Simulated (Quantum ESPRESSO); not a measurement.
# FeCo (Wairauite): parallel and opposed starts, part 2 of 2

Wanted: the moments of FeCo (Wairauite) and the energy of each order that was tried.

Quantum ESPRESSO 7.5; PBE; plane waves with GBRV 1.5 PBE potentials, no spin-orbit coupling.

So far, absolute magnetization (μB): step 2 (run 1 (ferro ++)) 4.88.

## Step 4: Start 3: ferri +−

pw.in reads:

```
&CONTROL
  calculation = 'scf'
  prefix = 'pwscf'
  outdir = './tmp'
  pseudo_dir = './pseudo'
  disk_io = 'nowf'
  tprnfor = .true.
  tstress = .true.
/
&SYSTEM
  ibrav = 0
  nat = 2
  ntyp = 2
  ecutwfc = 40
  ecutrho = 280
  nbnd = 24
  occupations = 'smearing'
  smearing = 'fd'
  degauss = 0.00734986
  nspin = 2
  starting_magnetization(1) = 0.175
  starting_magnetization(2) = -0.1176
/
&ELECTRONS
  conv_thr = 4d-09
  electron_maxstep = 150
  mixing_beta = 0.3
/
ATOMIC_SPECIES
Fe     55.8450 fe_pbe_v1.5.uspp.F.UPF
Co     58.9332 co_pbe_v1.2.uspp.F.UPF
CELL_PARAMETERS bohr
   5.3989475381    0.0000000000    0.0000000000
   0.0000000000    5.3989475381    0.0000000000
   0.0000000000    0.0000000000    5.3989475381
ATOMIC_POSITIONS crystal
Fe      0.5000000000    0.5000000000    0.5000000000
Co      0.0000000000    0.0000000000    0.0000000000
K_POINTS automatic
10 10 10 0 0 0
```

Command:

```console
$ OMP_NUM_THREADS=1 mpirun -n 2 pw.x -nk 2 -in pw.in > pw.out
```

The program printed:

```text
     [... lines left out ...]
Program PWSCF v.7.5 starts
     [... lines left out ...]
     number of atoms/cell      =            2
     [... lines left out ...]
     number of electrons       =        33.00
     number of Kohn-Sham states=           24
     kinetic-energy cutoff     =      40.0000  Ry
     charge density cutoff     =     280.0000  Ry
     scf convergence threshold =      4.0E-09
     [... lines left out ...]
     48 Sym. Ops., with inversion, found
     [... lines left out ...]
     number of k points=    56  Fermi-Dirac smearing, width (Ry)=  0.0073
     [... lines left out ...]
     iteration # 32     ecut=    40.00 Ry     beta= 0.30
     [... lines left out ...]
     Magnetic moment per site  (integrated on atomic sphere of radius R)
     atom   1 (R=0.357)  charge= 14.3881  magn=  0.9339
     atom   2 (R=0.357)  charge= 15.5197  magn= -1.3509
     [... lines left out ...]
     the Fermi energy is    17.3325 ev
!    total energy              =    -548.76302763 Ry
     estimated scf accuracy    <          1.9E-09 Ry
     smearing contrib. (-TS)   =      -0.01410624 Ry
     [... lines left out ...]
     total magnetization       =    -0.40 Bohr mag/cell
     absolute magnetization    =     2.35 Bohr mag/cell
     convergence has been achieved in  32 iterations
     [... lines left out ...]
     Total force =     0.000000     Total SCF correction =     0.000000
     [... lines left out ...]
          total   stress  (Ry/bohr**3)                   (kbar)     P=     -139.90
     [... lines left out ...]
```

Wall time 34 s (2 MPI ranks of Arm Neoverse V2, shared host); peak memory 0.18 GiB; 68 s of CPU time.

Spin moment in the atom's sphere by atom:

```csv
atom,spin moment in the atom's sphere (μB)
Fe1,0.93
Co2,-1.35
```

Read from the output:

- smearing term TS: 0.1919 eV
- pressure: -13.99 GPa
- magnetization: -0.4 μB
- absolute magnetization: 2.349 μB
- final state: ferrimagnetic

## Step 5: Run 4 (antiferro q=(0,0,1/2) +−+−)

This order needs a doubled cell of 4 atoms.

pw.in reads:

```
&CONTROL
  calculation = 'scf'
  prefix = 'pwscf'
  outdir = './tmp'
  pseudo_dir = './pseudo'
  disk_io = 'nowf'
  tprnfor = .true.
  tstress = .true.
/
&SYSTEM
  ibrav = 0
  nat = 4
  ntyp = 4
  ecutwfc = 40
  ecutrho = 280
  nbnd = 43
  occupations = 'smearing'
  smearing = 'fd'
  degauss = 0.00734986
  nspin = 2
  starting_magnetization(1) = 0.175
  starting_magnetization(2) = -0.175
  starting_magnetization(3) = 0.1176
  starting_magnetization(4) = -0.1176
/
&ELECTRONS
  conv_thr = 8d-09
  electron_maxstep = 150
  mixing_beta = 0.3
/
ATOMIC_SPECIES
Fe1    55.8450 fe_pbe_v1.5.uspp.F.UPF
Fe2    55.8450 fe_pbe_v1.5.uspp.F.UPF
Co1    58.9332 co_pbe_v1.2.uspp.F.UPF
Co2    58.9332 co_pbe_v1.2.uspp.F.UPF
CELL_PARAMETERS bohr
   5.3989475381    0.0000000000    0.0000000000
   0.0000000000    5.3989475381    0.0000000000
   0.0000000000    0.0000000000   10.7978950761
ATOMIC_POSITIONS crystal
Fe1     0.5000000000    0.5000000000    0.2500000000
Fe2     0.5000000000    0.5000000000    0.7500000000
Co1     0.0000000000    0.0000000000    0.0000000000
Co2     0.0000000000    0.0000000000    0.5000000000
K_POINTS automatic
10 10 5 0 0 0
```

The program printed:

```text
     [... lines left out ...]
Program PWSCF v.7.5 starts
     [... lines left out ...]
     number of atoms/cell      =            4
     [... lines left out ...]
     number of electrons       =        66.00
     number of Kohn-Sham states=           43
     kinetic-energy cutoff     =      40.0000  Ry
     charge density cutoff     =     280.0000  Ry
     scf convergence threshold =      8.0E-09
     [... lines left out ...]
      8 Sym. Ops. (no inversion) found
     [... lines left out ...]
     number of k points=    63  Fermi-Dirac smearing, width (Ry)=  0.0073
     [... lines left out ...]
     iteration # 53     ecut=    40.00 Ry     beta= 0.30
     [... lines left out ...]
     Magnetic moment per site  (integrated on atomic sphere of radius R)
     atom   1 (R=0.357)  charge= 14.4026  magn=  0.0000
     atom   2 (R=0.357)  charge= 14.4026  magn= -0.0002
     atom   3 (R=0.357)  charge= 15.4917  magn=  1.8247
     atom   4 (R=0.357)  charge= 15.4918  magn= -1.8247
     [... lines left out ...]
     the Fermi energy is    17.4013 ev
!    total energy              =   -1097.54821605 Ry
     estimated scf accuracy    <          2.8E-09 Ry
     smearing contrib. (-TS)   =      -0.02227012 Ry
     [... lines left out ...]
     total magnetization       =    -0.00 Bohr mag/cell
     absolute magnetization    =     3.95 Bohr mag/cell
     convergence has been achieved in  53 iterations
     [... lines left out ...]
     Total force =     0.000031     Total SCF correction =     0.000078
     [... lines left out ...]
          total   stress  (Ry/bohr**3)                   (kbar)     P=     -144.73
     [... lines left out ...]
```

Run time: 4.3 min. Hardware: 2 MPI ranks; peak memory 0.33 GiB; 8.5 min of CPU time.

Read from the output:

| Quantity | Value |
| --- | --- |
| smearing term TS | 0.3030 eV |
| pressure | -14.47 GPa |
| magnetization | 0 μB |
| absolute magnetization | 3.954 μB |
| final state | antiferromagnetic |
| largest moment | 1.825 μB |

The typed signs were not kept.

## Step 6: Start 5: no spin polarisation

pw.in reads:

```
&CONTROL
  calculation = 'scf'
  prefix = 'pwscf'
  outdir = './tmp'
  pseudo_dir = './pseudo'
  disk_io = 'nowf'
  tprnfor = .true.
  tstress = .true.
/
&SYSTEM
  ibrav = 0
  nat = 2
  ntyp = 2
  ecutwfc = 40
  ecutrho = 280
  nbnd = 24
  occupations = 'smearing'
  smearing = 'fd'
  degauss = 0.00734986
/
&ELECTRONS
  conv_thr = 4d-09
  electron_maxstep = 150
  mixing_beta = 0.3
/
ATOMIC_SPECIES
Fe     55.8450 fe_pbe_v1.5.uspp.F.UPF
Co     58.9332 co_pbe_v1.2.uspp.F.UPF
CELL_PARAMETERS bohr
   5.3989475381    0.0000000000    0.0000000000
   0.0000000000    5.3989475381    0.0000000000
   0.0000000000    0.0000000000    5.3989475381
ATOMIC_POSITIONS crystal
Fe      0.5000000000    0.5000000000    0.5000000000
Co      0.0000000000    0.0000000000    0.0000000000
K_POINTS automatic
10 10 10 0 0 0
```

The program printed:

```text
     [... lines left out ...]
Program PWSCF v.7.5 starts
     [... lines left out ...]
     number of atoms/cell      =            2
     [... lines left out ...]
     number of electrons       =        33.00
     number of Kohn-Sham states=           24
     kinetic-energy cutoff     =      40.0000  Ry
     charge density cutoff     =     280.0000  Ry
     scf convergence threshold =      4.0E-09
     [... lines left out ...]
     48 Sym. Ops., with inversion, found
     [... lines left out ...]
     number of k points=    56  Fermi-Dirac smearing, width (Ry)=  0.0073
     [... lines left out ...]
     iteration # 18     ecut=    40.00 Ry     beta= 0.30
     [... lines left out ...]
     the Fermi energy is    17.2068 ev
!    total energy              =    -548.75716671 Ry
     estimated scf accuracy    <          3.1E-11 Ry
     smearing contrib. (-TS)   =      -0.01757369 Ry
     [... lines left out ...]
     convergence has been achieved in  18 iterations
     [... lines left out ...]
     Total force =     0.000000     Total SCF correction =     0.000000
     [... lines left out ...]
          total   stress  (Ry/bohr**3)                   (kbar)     P=     -198.81
     [... lines left out ...]
```

Run time: 11 s. Hardware: 2 MPI ranks; peak memory 0.16 GiB.

Read from the output:

* smearing term TS: 0.2391 eV
* pressure: -19.88 GPa
* final state: non-magnetic (no spin polarisation)

## Step 7: The states side by side

An order is kept where moments of 0.15 μB or more survive with the typed signs; meshes match where a doubled cell samples the same k points as the first cell.

Ferrimagnetic means that a moment over 0.15 μB on a transition or rare-earth metal, induced ones included, opposes the net moment. Orders:

```csv
start,final state,typed order kept,energy over the lowest (meV a seeded atom),largest site moment (μB),net moment (μB a cell of the first run),mesh matched,CPU time (s)
ferro ++,ferromagnetic,yes,0,2.849,4.599,yes,50.81
"antiferro q=(0,1/2,1/2) +-+-",antiferromagnetic,yes,300.6,2.758,0.001107,yes,584
ferri +-,ferrimagnetic,yes,577.4,1.351,0.3995,yes,68.3
"antiferro q=(0,0,1/2) +-+-",antiferromagnetic,no,502,1.825,0,yes,510.4
no spin polarisation,non-magnetic,-,617.3,0,0,yes,21.28
```

## Step 8: What came out

```yaml
lowest_state_found: ferromagnetic (from ferro ++)
largest_site_moment: 2.85 μB
next_state_with_moments: antiferromagnetic, 301 meV a seeded atom higher
state_without_moments: 617 meV a seeded atom higher
```

In words: 1 start left the typed signs, so such an energy belongs to the state reached, not the one typed. Only these 5 starts were compared; other wavevectors, canted and longer-period orders were not. Energies are free energies at an electronic temperature of 1160 K, which lowers moments and differences where the moments are itinerant.

[Logs and program files are shortened in this print: banners, set-up blocks, solver, clock and traceback lines can be left out without a mark of their own.]

[Logs are printed without paths, hosts, clocks, repeated set-up lines and the standing remarks that a program may print on its own settings, such as how far it seeks lower states.]

[Hosts, paths, dates, database ids (printed as entryN), source tags and the programs' standing remarks are cut or masked in the printed files.]

[Where a cell is said to come from a database of computed structures, the database is the Materials Project.]
